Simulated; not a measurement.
# GdZn2: parallel and opposed starts

Aim: find out whether GdZn2 carries moments, and which collinear order costs least.

Program: an electronic-structure code. Level of theory: PBEsol with U = 6 eV on Gd f; plane-wave spin-polarised DFT, collinear, default PAW files, self-consistent single point. Results are calculated unless marked as measured.

### Step 1. Starting point

The structure is orthorhombic, space group Imma (No. 74). The conventional cell has a = 4.465 Å, b = 7.129 Å, c = 7.591 Å, α = 90.00°, β = 90.00°, γ = 90.00°. Gd has 12 Zn at 3.06 to 3.23 Å nearest. Zn has 4 Zn at 2.58 to 2.91 Å and 6 Gd at 3.06 to 3.23 Å nearest. Farther neighbours are not listed.

### Step 2. Run 1 (ferro ++)

The first start has every moment pointing the same way.

Input file input.yaml:

```yaml
crystal:
  lattice:
    - [-2.232729125, 3.56464633, 3.79564344]
    - [2.232729125, -3.56464633, 3.79564344]
    - [2.232729125, 3.56464633, -3.79564344]
  atoms:
    - { symbol: Gd, position: [0.21750602, 0.46750602, 0.75], spin: 7.0 }
    - { symbol: Gd, position: [0.78249398, 0.53249398, 0.25], spin: 7.0 }
    - { symbol: Zn, position: [0.38030185, 0.83457014, 0.54573172] }
    - { symbol: Zn, position: [0.61969815, 0.16542986, 0.45426828] }
    - { symbol: Zn, position: [0.21116158, 0.16542986, 0.04573172] }
    - { symbol: Zn, position: [0.78883842, 0.83457014, 0.95426828] }
magnetization:
  spin_polarized: true
kpoints:
  mp_grid: { grid: [10, 10, 10] }
hamiltonian:
  xc: pbesol
  hubbard:
    sites: [{ species: Gd, l: f, u_eff: 6.0 }]
    projectors: ortho-atomic
scf:
  occupations: { method: fermi_dirac, width: 0.1 }
  lower_state_search: "off"
checkpoint:
  write: ground.run
  compress: false
  write_wavefunctions: false
  write_every: 100000
```

Started as:

```console
$ dft run input.yaml --threads 4 --pin off --max-ram 8192MiB --backend cpu --events-out ev --progress --plain --runs-dir out
```

Numbers of over 12 decimals in the logs are rounded to 6 here.

Output:

```text
Engine: dft, aarch64-unknown-linux-gnu
Pseudopotentials: kind: paw
Pseudopotential: Gd, paw, valence charge 18, recommended cutoff 420 eV (normal), Gd.paw
Pseudopotential: Zn, paw, valence charge 12, recommended cutoff 420 eV (normal), Zn.paw
Functional definition: PBEsol
  exchange = pbesol_x
  correlation = pbesol_c
Crystal: 6 atoms, lattice volume = 120.836 Å³
Basis set: ecut = 420 eV, 2385 PW (Γ)
Bands: 59, of which v1, the nominal top of the filled ones, is band 42 counted from 1 (41 counted from 0)
Symmetry: 8 space group operations
Space group: Imma (ITA 74), of the structure as read, at distance tolerance 4.9e-5 Å
Magnetic group: BNS 74.554 (UNI 652), of the structure as read, at distance tolerance 4.9e-5 Å
k-points: 171 of 1000
Non-local potential: Gd, projectors of the file, l = 0: 3, l = 1: 2, l = 2: 2, l = 3: 3
Non-local potential: Zn, projectors of the file, l = 0: 2, l = 1: 2, l = 2: 3, l = 3: 1
PAW form: soft (Blöchl's): semilocal exchange-correlation on the pseudo side does not see the compensation charge
PAW frozen core: Gd, regenerated for the run's functional, and the local potential with it (the file was generated under x = pbe(κ = 0.804, μ = 0.219515), c = pbe(β = 0.066725))
PAW frozen core: Zn, regenerated for the run's functional, and the local potential with it (the file was generated under x = pbe(κ = 0.804, μ = 0.219515), c = pbe(β = 0.066725))
PAW one-centre angular grid: Gd, 590 points (default); XC on 64 Gauss nodes
PAW one-centre angular grid: Zn, 590 points (default); XC on 64 Gauss nodes
Initial density: superposition of atomic densities (chi_scale 0.1, normalization cell)
Starting moments: Σ|m| = 14 μB on 2 of 6 sites
Initial wavefunctions: pseudopotential atomic-orbital guess
Functional: x = pbesol(κ = 0.804, μ = 0.123457), c = pbesol(β = 0.046)
SCF iter   1: F=—  HF=-31577.670312 eV  |F-HF|=—  |Δ(HF+E_count)|=         —  Δρ=2.24e-1 (↑1.79e-1 ↓2.24e-1)  dr2=5.61e0  dr2_m=4.38e1  M=16.102 μB ∫|m|=16.110 μB  β_m=1.00  ethr=3.10e-3  ⟨swp⟩=6.1  Hψ=78094  notcnv=0  defer=10
preconditioner: auto → Kerker (q_TF=auto, 2.568 Å⁻¹)  [metal: Δε(μ)=0.001 eV  Ē_g=10.773 eV  σ=0.100 eV  W_gap=0.00  n_scr=36 (ndim 8)  ℏωp=30.2 eV  f_vac=0.000  D(μ)=4.19/eV (n_scr^D=36)]
spin=Collinear: Kerker preconditioning applied to the charge; magnetization (m = ρ↑ − ρ↓) channel mixes plain (no charge-response kernel on spin).
SCF iter   2: F=—  HF=-31568.893268 eV  |F-HF|=—  |Δ(HF+E_count)|=    8.78e0  Δρ=3.20e-2 (↑1.34e-2 ↓3.20e-2)  dr2=1.61e0  dr2_m=2.62e-1  M=15.697 μB ∫|m|=15.711 μB  β_m=0.30  ethr=3.10e-3  ⟨swp⟩=2.5  Hψ=45506  notcnv=0  defer=1020
SCF iter   3: F=—  HF=-31575.798758 eV  |F-HF|=—  |Δ(HF+E_count)|=    6.91e0  Δρ=1.70e-2 (↑1.05e-2 ↓1.70e-2)  dr2=3.25e-1  dr2_m=1.51e-1  M=15.624 μB ∫|m|=15.635 μB  β_m=0.30  ethr=1.91e-3  ⟨swp⟩=2.3  Hψ=41647  notcnv=0  defer=1034
SCF iter   4: F=—  HF=-31578.833101 eV  |F-HF|=—  |Δ(HF+E_count)|=    3.03e0  Δρ=1.01e-2 (↑1.01e-2 ↓9.48e-3)  dr2=5.16e-2  dr2_m=9.23e-2  M=15.559 μB ∫|m|=15.568 μB  β_m=0.30  ethr=3.87e-4  ⟨swp⟩=2.5  Hψ=40910  notcnv=0  defer=1034
SCF iter   5: F=—  HF=-31580.285875 eV  |F-HF|=—  |Δ(HF+E_count)|=    1.45e0  Δρ=9.42e-3 (↑9.42e-3 ↓5.75e-3)  dr2=2.92e-2  dr2_m=5.61e-2  M=15.511 μB ∫|m|=15.519 μB  β_m=1.00  ethr=6.14e-5  ⟨swp⟩=2.9  Hψ=46450  notcnv=0  defer=487
SCF iter   6: F=—  HF=-31580.844576 eV  |F-HF|=—  |Δ(HF+E_count)|=   5.59e-1  Δρ=2.77e-3 (↑2.77e-3 ↓1.60e-3)  dr2=1.34e-2  dr2_m=1.07e-3  M=15.401 μB ∫|m|=15.409 μB  β_m=0.30  ethr=3.47e-5  ⟨swp⟩=2.1  Hψ=33207  notcnv=0  defer=482
SCF iter   7: F=—  HF=-31581.211130 eV  |F-HF|=—  |Δ(HF+E_count)|=   3.67e-1  Δρ=8.86e-4 (↑8.86e-4 ↓6.56e-4)  dr2=4.55e-4  dr2_m=4.52e-4  M=15.383 μB ∫|m|=15.391 μB  β_m=0.30  ethr=1.59e-5  ⟨swp⟩=2.1  Hψ=37023  notcnv=0  defer=482
SCF iter   8: F=—  HF=-31581.401667 eV  |F-HF|=—  |Δ(HF+E_count)|=   1.91e-1  Δρ=7.17e-4 (↑7.17e-4 ↓6.51e-4)  dr2=5.09e-4  dr2_m=3.66e-4  M=15.362 μB ∫|m|=15.370 μB  β_m=0.30  ethr=5.41e-7  ⟨swp⟩=2.5  Hψ=38161  notcnv=0  defer=480
SCF iter   9: F=—  HF=-31581.495495 eV  |F-HF|=—  |Δ(HF+E_count)|=   9.38e-2  Δρ=5.60e-4 (↑5.46e-4 ↓5.60e-4)  dr2=1.24e-4  dr2_m=3.21e-4  M=15.345 μB ∫|m|=15.353 μB  β_m=0.30  ethr=5.41e-7  ⟨swp⟩=2.0  Hψ=37422  notcnv=0  defer=480
SCF iter  10: F=—  HF=-31581.541846 eV  |F-HF|=—  |Δ(HF+E_count)|=   4.64e-2  Δρ=5.45e-4 (↑4.62e-4 ↓5.45e-4)  dr2=7.98e-5  dr2_m=2.63e-4  M=15.333 μB ∫|m|=15.342 μB  β_m=0.30  ethr=1.47e-7  ⟨swp⟩=2.1  Hψ=37257  notcnv=0  defer=480
[...]
SCF iter  12: F=—  HF=-31581.576376 eV  |F-HF|=—  |Δ(HF+E_count)|=   1.16e-2  Δρ=4.55e-4 (↑4.55e-4 ↓3.86e-4)  dr2=8.45e-6  dr2_m=1.94e-4  M=15.316 μB ∫|m|=15.324 μB  β_m=0.30  ethr=1.68e-8  ⟨swp⟩=2.6  Hψ=40560  notcnv=0  defer=480
SCF iter  13: F=—  HF=-31581.582214 eV  |F-HF|=—  |Δ(HF+E_count)|=   5.84e-3  Δρ=3.45e-4 (↑3.45e-4 ↓3.41e-4)  dr2=4.89e-7  dr2_m=1.30e-4  M=15.309 μB ∫|m|=15.317 μB  β_m=0.30  ethr=1.01e-8  ⟨swp⟩=2.5  Hψ=36904  notcnv=0  defer=480
Mixer restart at iter 13: flushing history
spin-set hold released at iteration 13 (site moments contracting): the magnetisation degrees of freedom join the quasi-Newton model from the next iteration; the mixer history was flushed
SCF iter  14: F=—  HF=-31581.585152 eV  |F-HF|=—  |Δ(HF+E_count)|=   2.94e-3  Δρ=2.90e-4 (↑2.77e-4 ↓2.90e-4)  dr2=1.09e-6  dr2_m=8.88e-5  M=15.303 μB ∫|m|=15.312 μB  β_m=0.65  ethr=5.82e-10  ⟨swp⟩=3.1  Hψ=48883  notcnv=0  defer=480
SCF iter  15: F=—  HF=-31581.588183 eV  |F-HF|=—  |Δ(HF+E_count)|=   3.03e-3  Δρ=1.16e-4 (↑1.16e-4 ↓7.24e-5)  dr2=1.21e-5  dr2_m=9.02e-6  M=15.283 μB ∫|m|=15.291 μB  β_m=0.69  ethr=5.82e-10  ⟨swp⟩=4.0  Hψ=53970  notcnv=0  defer=480
SCF iter  16: F=—  HF=-31581.588192 eV  |F-HF|=—  |Δ(HF+E_count)|=   8.46e-6  Δρ=4.86e-5 (↑4.86e-5 ↓4.53e-5)  dr2=3.56e-6  dr2_m=2.06e-6  M=15.279 μB ∫|m|=15.288 μB  β_m=0.79  ethr=5.82e-10  ⟨swp⟩=3.0  Hψ=42909  notcnv=0  defer=480
SCF iter  17: F=—  HF=-31581.588198 eV  |F-HF|=—  |Δ(HF+E_count)|=   6.27e-6  Δρ=3.08e-5 (↑3.08e-5 ↓1.94e-5)  dr2=2.45e-6  dr2_m=5.13e-7  M=15.276 μB ∫|m|=15.285 μB  β_m=0.83  ethr=5.82e-10  ⟨swp⟩=3.0  Hψ=38120  notcnv=0  defer=480
SCF iter  18: F=—  HF=-31581.588199 eV  |F-HF|=—  |Δ(HF+E_count)|=   1.29e-6  Δρ=1.22e-5 (↑1.22e-5 ↓1.21e-5)  dr2=5.14e-7  dr2_m=5.39e-8  M=15.274 μB ∫|m|=15.282 μB  β_m=0.82  ethr=5.82e-10  ⟨swp⟩=2.9  Hψ=35427  notcnv=0  defer=480
SCF iter  19: F=—  HF=-31581.588199 eV  |F-HF|=—  |Δ(HF+E_count)|=   1.24e-7  Δρ=9.07e-6 (↑9.07e-6 ↓7.96e-6)  dr2=2.79e-7  dr2_m=3.86e-9  M=15.273 μB ∫|m|=15.282 μB  β_m=0.68  ethr=5.82e-10  ⟨swp⟩=2.0  Hψ=32606  notcnv=0  defer=480
SCF iter  20: F=-31581.588199 eV  HF=-31581.588199 eV  |F-HF|=2.56e-8  |Δ(HF+E_count)|=   1.15e-7  Δρ=2.08e-6 (↑1.92e-6 ↓2.08e-6)  dr2=1.95e-8  dr2_m=2.07e-10  M=15.272 μB ∫|m|=15.281 μB  ethr=1.19e-10  ⟨swp⟩=1.7  Hψ=52894  notcnv=0
SCF 1 converged in 20 iterations: F = -31581.588199 eV  dr2 = 1.95e-8
  greatest PAW one-centre occupation: 0.998 electrons in one spin orbital (limit 2), on the Gd atom at site 1 (counted from 0), in its partial waves of l = 0
SCF converged after 20 iterations
Magnetization: 15.2725 μB (49.6362 up, 34.3638 down)
Absolute magnetization: 15.2843 μB (∫|ρ↑−ρ↓|, with the PAW one-centre terms)
Spin contamination: 0.0426 ħ² per cell (⟨S²⟩ above its minimum at these occupations)
Per-site moments (μB) at R_I (Å): [(7.208413, 1.262233), (7.208413, 1.262233), (0.017957, 1.062435), (0.017957, 1.062435), (0.017957, 1.062435), (0.017957, 1.062435)]
Free energy (F): -31581.588199 eV
Harris-Foulkes:  -31581.588199 eV  (|F-HF|=2.56e-8)
Internal energy: -31581.435470 eV  (E = F + TS)
E sigma→0 (E₀):  -31581.511834 eV
Entropy (-TS):   -0.152730 eV (-25.455 meV/atom)
Fermi energy:    11.895880 eV
--- Per-component energies (eV) ---
  E_band       = 132.870646
  E_kinetic    = 1337.842813
  E_local      = -10247.482394  (includes V_loc(G=0)·N_el)
  E_nonlocal   = 3012.070337
  E_hartree    = 4275.477940
  E_xc         = -1013.142789
  E_vxc        = -723.679795  (∫ρ·V_xc dr)
  E_hubbard    = 0.144662  (on-site DFT+U / exact-exchange correction)
  E_vhub       = -41.782126  (the Hubbard potential's part of the band-sum identity)
  E_paw        = -19831.715195  (= ΣΔE_a)
  E_vpaw       = -1755.040991  (= ΣTr[D̂ρ^β])
  E_aug_tail   = -0.001457  (compensation charges beyond the density's cutoff)
  E_ewald      = -9119.141150
  E_core_change = 4.511761  (= ΣΔE_core)
  E_smearing   = -0.152730  (= −TS)
  E_closure    = 0.000000  (closes the sum)
  Σ components = -31581.588199   (vs F -31581.588199, Δ=0.00e0)
Occupation matrices written to <dir>
```

Run time: 94 s. Hardware: 4 threads of Arm Neoverse V1, shared host; peak memory 2 GiB; 5.9 min of CPU time.

Reading the cycles: dr2 is the Hartree energy of the density residual (eV), the measure of convergence; HF is the Harris–Foulkes estimate of the energy, which meets the free energy F at convergence.

Site moment by atom:

```
atom  site moment (μB)
 Gd1              7.21
 Gd2              7.21
 Zn3              0.02
 Zn4              0.02
 Zn5              0.02
 Zn6              0.02
```

The run ends ferromagnetic, with moments up to 7.21 μB.

### Step 3. Run 2 (antiferro +−)

Opposed moments come next; the k mesh has the same density, so that energies compare.

Changes to input.yaml since step 2:

```diff
@@ -7,3 +7,3 @@
     - { symbol: Gd, position: [0.21750602, 0.46750602, 0.75], spin: 7.0 }
-    - { symbol: Gd, position: [0.78249398, 0.53249398, 0.25], spin: 7.0 }
+    - { symbol: Gd, position: [0.78249398, 0.53249398, 0.25], spin: -7.0 }
     - { symbol: Zn, position: [0.38030185, 0.83457014, 0.54573172] }
```

Output:

```text
[...]
Crystal: 6 atoms, lattice volume = 120.836 Å³
Basis set: ecut = 420 eV, 2385 PW (Γ)
Bands: 59, of which v1, the nominal top of the filled ones, is band 42 counted from 1 (41 counted from 0)
Symmetry: 4 space group operations
[...]
k-points: 171 of 1000 (time reversal used)
[...]
Starting moments: Σ|m| = 14 μB on 2 of 6 sites
Starting magnetic order: antiferromagnet; an inversion exchanges its spin sublattices: spin-degenerate at every k-point
[...]
SCF iter   1: F=—  HF=-31577.676669 eV  |F-HF|=—  |Δ(HF+E_count)|=         —  Δρ=2.03e-1 (↑2.03e-1 ↓2.03e-1)  dr2=5.69e0  dr2_m=4.38e1  M=-0.000 μB ∫|m|=15.424 μB  β_m=1.00  ethr=3.10e-3  ⟨swp⟩=5.6  Hψ=76511  notcnv=0  defer=427
[...]
SCF iter   9: F=—  HF=-31581.453636 eV  |F-HF|=—  |Δ(HF+E_count)|=   9.41e-2  Δρ=5.30e-4 (↑5.30e-4 ↓5.30e-4)  dr2=1.23e-4  dr2_m=2.73e-4  M=0.000 μB ∫|m|=14.866 μB  β_m=0.30  ethr=3.44e-7  ⟨swp⟩=2.0  Hψ=38013  notcnv=0  defer=509
[...]
spin-set hold released at iteration 9 (settled: charge residual and site-moment steps within their bounds): the magnetisation degrees of freedom join the quasi-Newton model from the next iteration; the mixer history was flushed
SCF iter  10: F=—  HF=-31581.499568 eV  |F-HF|=—  |Δ(HF+E_count)|=   4.59e-2  Δρ=4.68e-4 (↑4.68e-4 ↓4.68e-4)  dr2=4.10e-5  dr2_m=2.31e-4  M=0.000 μB ∫|m|=14.859 μB  β_m=0.65  ethr=1.46e-7  ⟨swp⟩=2.2  Hψ=38150  notcnv=0  defer=519
[...]
SCF iter  16: F=-31581.545789 eV  HF=-31581.545789 eV  |F-HF|=4.87e-9  |Δ(HF+E_count)|=   6.75e-8  Δρ=1.77e-6 (↑1.77e-6 ↓1.77e-6)  dr2=1.38e-8  dr2_m=1.16e-9  M=0.000 μB ∫|m|=14.833 μB  ethr=1.19e-10  ⟨swp⟩=3.0  Hψ=49216  notcnv=0
SCF 1 converged in 16 iterations: F = -31581.545789 eV  dr2 = 1.38e-8
[...]
SCF converged after 16 iterations
Magnetization: 0.0000 μB (42.0000 up, 42.0000 down)
Absolute magnetization: 14.8417 μB (∫|ρ↑−ρ↓|, with the PAW one-centre terms)
[...]
Per-site moments (μB) at R_I (Å): [(7.144903, 1.262233), (-7.144903, 1.262233), (-0.00711011, 1.062435), (0.00711012, 1.062435), (0.00711012, 1.062435), (-0.00711011, 1.062435)]
Free energy (F): -31581.545789 eV
[...]
Internal energy: -31581.394366 eV  (E = F + TS)
E sigma→0 (E₀):  -31581.470078 eV
Entropy (-TS):   -0.151422 eV (-25.237 meV/atom)
Fermi energy:    11.897514 eV
[...]
Occupation matrices written to <dir>
```

It took 2.3 min on 4 threads; peak memory 2.1 GiB; 8.9 min of CPU time.

Site moment by atom:

```
atom  site moment (μB)
 Gd1              7.14
 Gd2             -7.14
 Zn3             -0.01
 Zn4              0.01
 Zn5              0.01
 Zn6             -0.01
```

The run ends antiferromagnetic, with moments up to 7.14 μB, 7.07 meV an atom above the first run in free energy.

### Step 4. Run 3 (antiferro q=(0,1/2,0) +−−+)

Wavevectors q are in fractions of the reciprocal vectors of the first cell as typed.

The cell is doubled to 12 atoms to hold this order.

input.yaml, the sections that differ from step 3:

```yaml
crystal:
  lattice:
    - [-2.232729125, 3.56464633, 3.79564344]
    - [4.46545825, -7.12929266, 7.59128688]
    - [2.232729125, 3.56464633, -3.79564344]
  atoms:
    - { symbol: Gd, position: [0.21750602, 0.23375301, 0.75], spin: 7.0 }
    - { symbol: Gd, position: [0.21750602, 0.73375301, 0.75], spin: -7.0 }
    - { symbol: Gd, position: [0.78249398, 0.26624699, 0.25], spin: -7.0 }
    - { symbol: Gd, position: [0.78249398, 0.76624699, 0.25], spin: 7.0 }
    - { symbol: Zn, position: [0.38030185, 0.41728507, 0.54573172] }
    - { symbol: Zn, position: [0.38030185, 0.91728507, 0.54573172] }
    - { symbol: Zn, position: [0.61969815, 0.08271493, 0.45426828] }
    - { symbol: Zn, position: [0.61969815, 0.58271493, 0.45426828] }
    - { symbol: Zn, position: [0.21116158, 0.08271493, 0.04573172] }
    - { symbol: Zn, position: [0.21116158, 0.58271493, 0.04573172] }
    - { symbol: Zn, position: [0.78883842, 0.41728507, 0.95426828] }
    - { symbol: Zn, position: [0.78883842, 0.91728507, 0.95426828] }
kpoints:
  mp_grid: { grid: [10, 5, 10] }
# magnetization, hamiltonian, scf, checkpoint: as in step 3
```

Output:

```text
[...]
Crystal: 12 atoms, lattice volume = 241.673 Å³
Basis set: ecut = 420 eV, 4723 PW (Γ)
Bands: 118, of which v1, the nominal top of the filled ones, is band 84 counted from 1 (83 counted from 0)
Symmetry: 4 space group operations
[...]
k-points: 141 of 500
[...]
Starting moments: Σ|m| = 28 μB on 4 of 12 sites
[...]
Free energy (F): -63163.093283 eV
[...]
Internal energy: -63162.787309 eV  (E = F + TS)
E sigma→0 (E₀):  -63162.940296 eV
Entropy (-TS):   -0.305974 eV (-25.498 meV/atom)
Fermi energy:    11.895336 eV
[...]
Occupation matrices written to <dir>
[key lines of the parts left out:]
SCF converged after 16 iterations
Magnetization: 0.0000 μB (84.0000 up, 84.0000 down)
```

Elapsed: 2.8 min, on 4 threads; peak memory 5.5 GiB.

Site moment by atom:

```
atom  site moment (μB)
 Gd1              7.14
 Gd2             -7.14
 Gd3             -7.14
 Gd4              7.14
 Zn5             -0.01
 Zn6              0.01
 Zn7              0.01
 Zn8             -0.01
 Zn9              0.01
Zn10             -0.01
Zn11             -0.01
Zn12              0.01
```

The run ends antiferromagnetic, with moments up to 7.14 μB, 6.93 meV an atom above the first run in free energy.

[end of part 1 of 2]

[Logs and program files are shortened in this print: banners, set-up blocks, solver, clock and traceback lines can be left out without a mark of their own.]

[Logs are printed without paths, hosts, clocks, repeated set-up lines and the standing remarks that a program may print on its own settings, such as how far it seeks lower states.]

[Hosts, paths, dates, database ids (printed as entryN), source tags and the programs' standing remarks are cut or masked in the printed files.]

[Where a cell is said to come from a database of computed structures, the database is the Materials Project.]
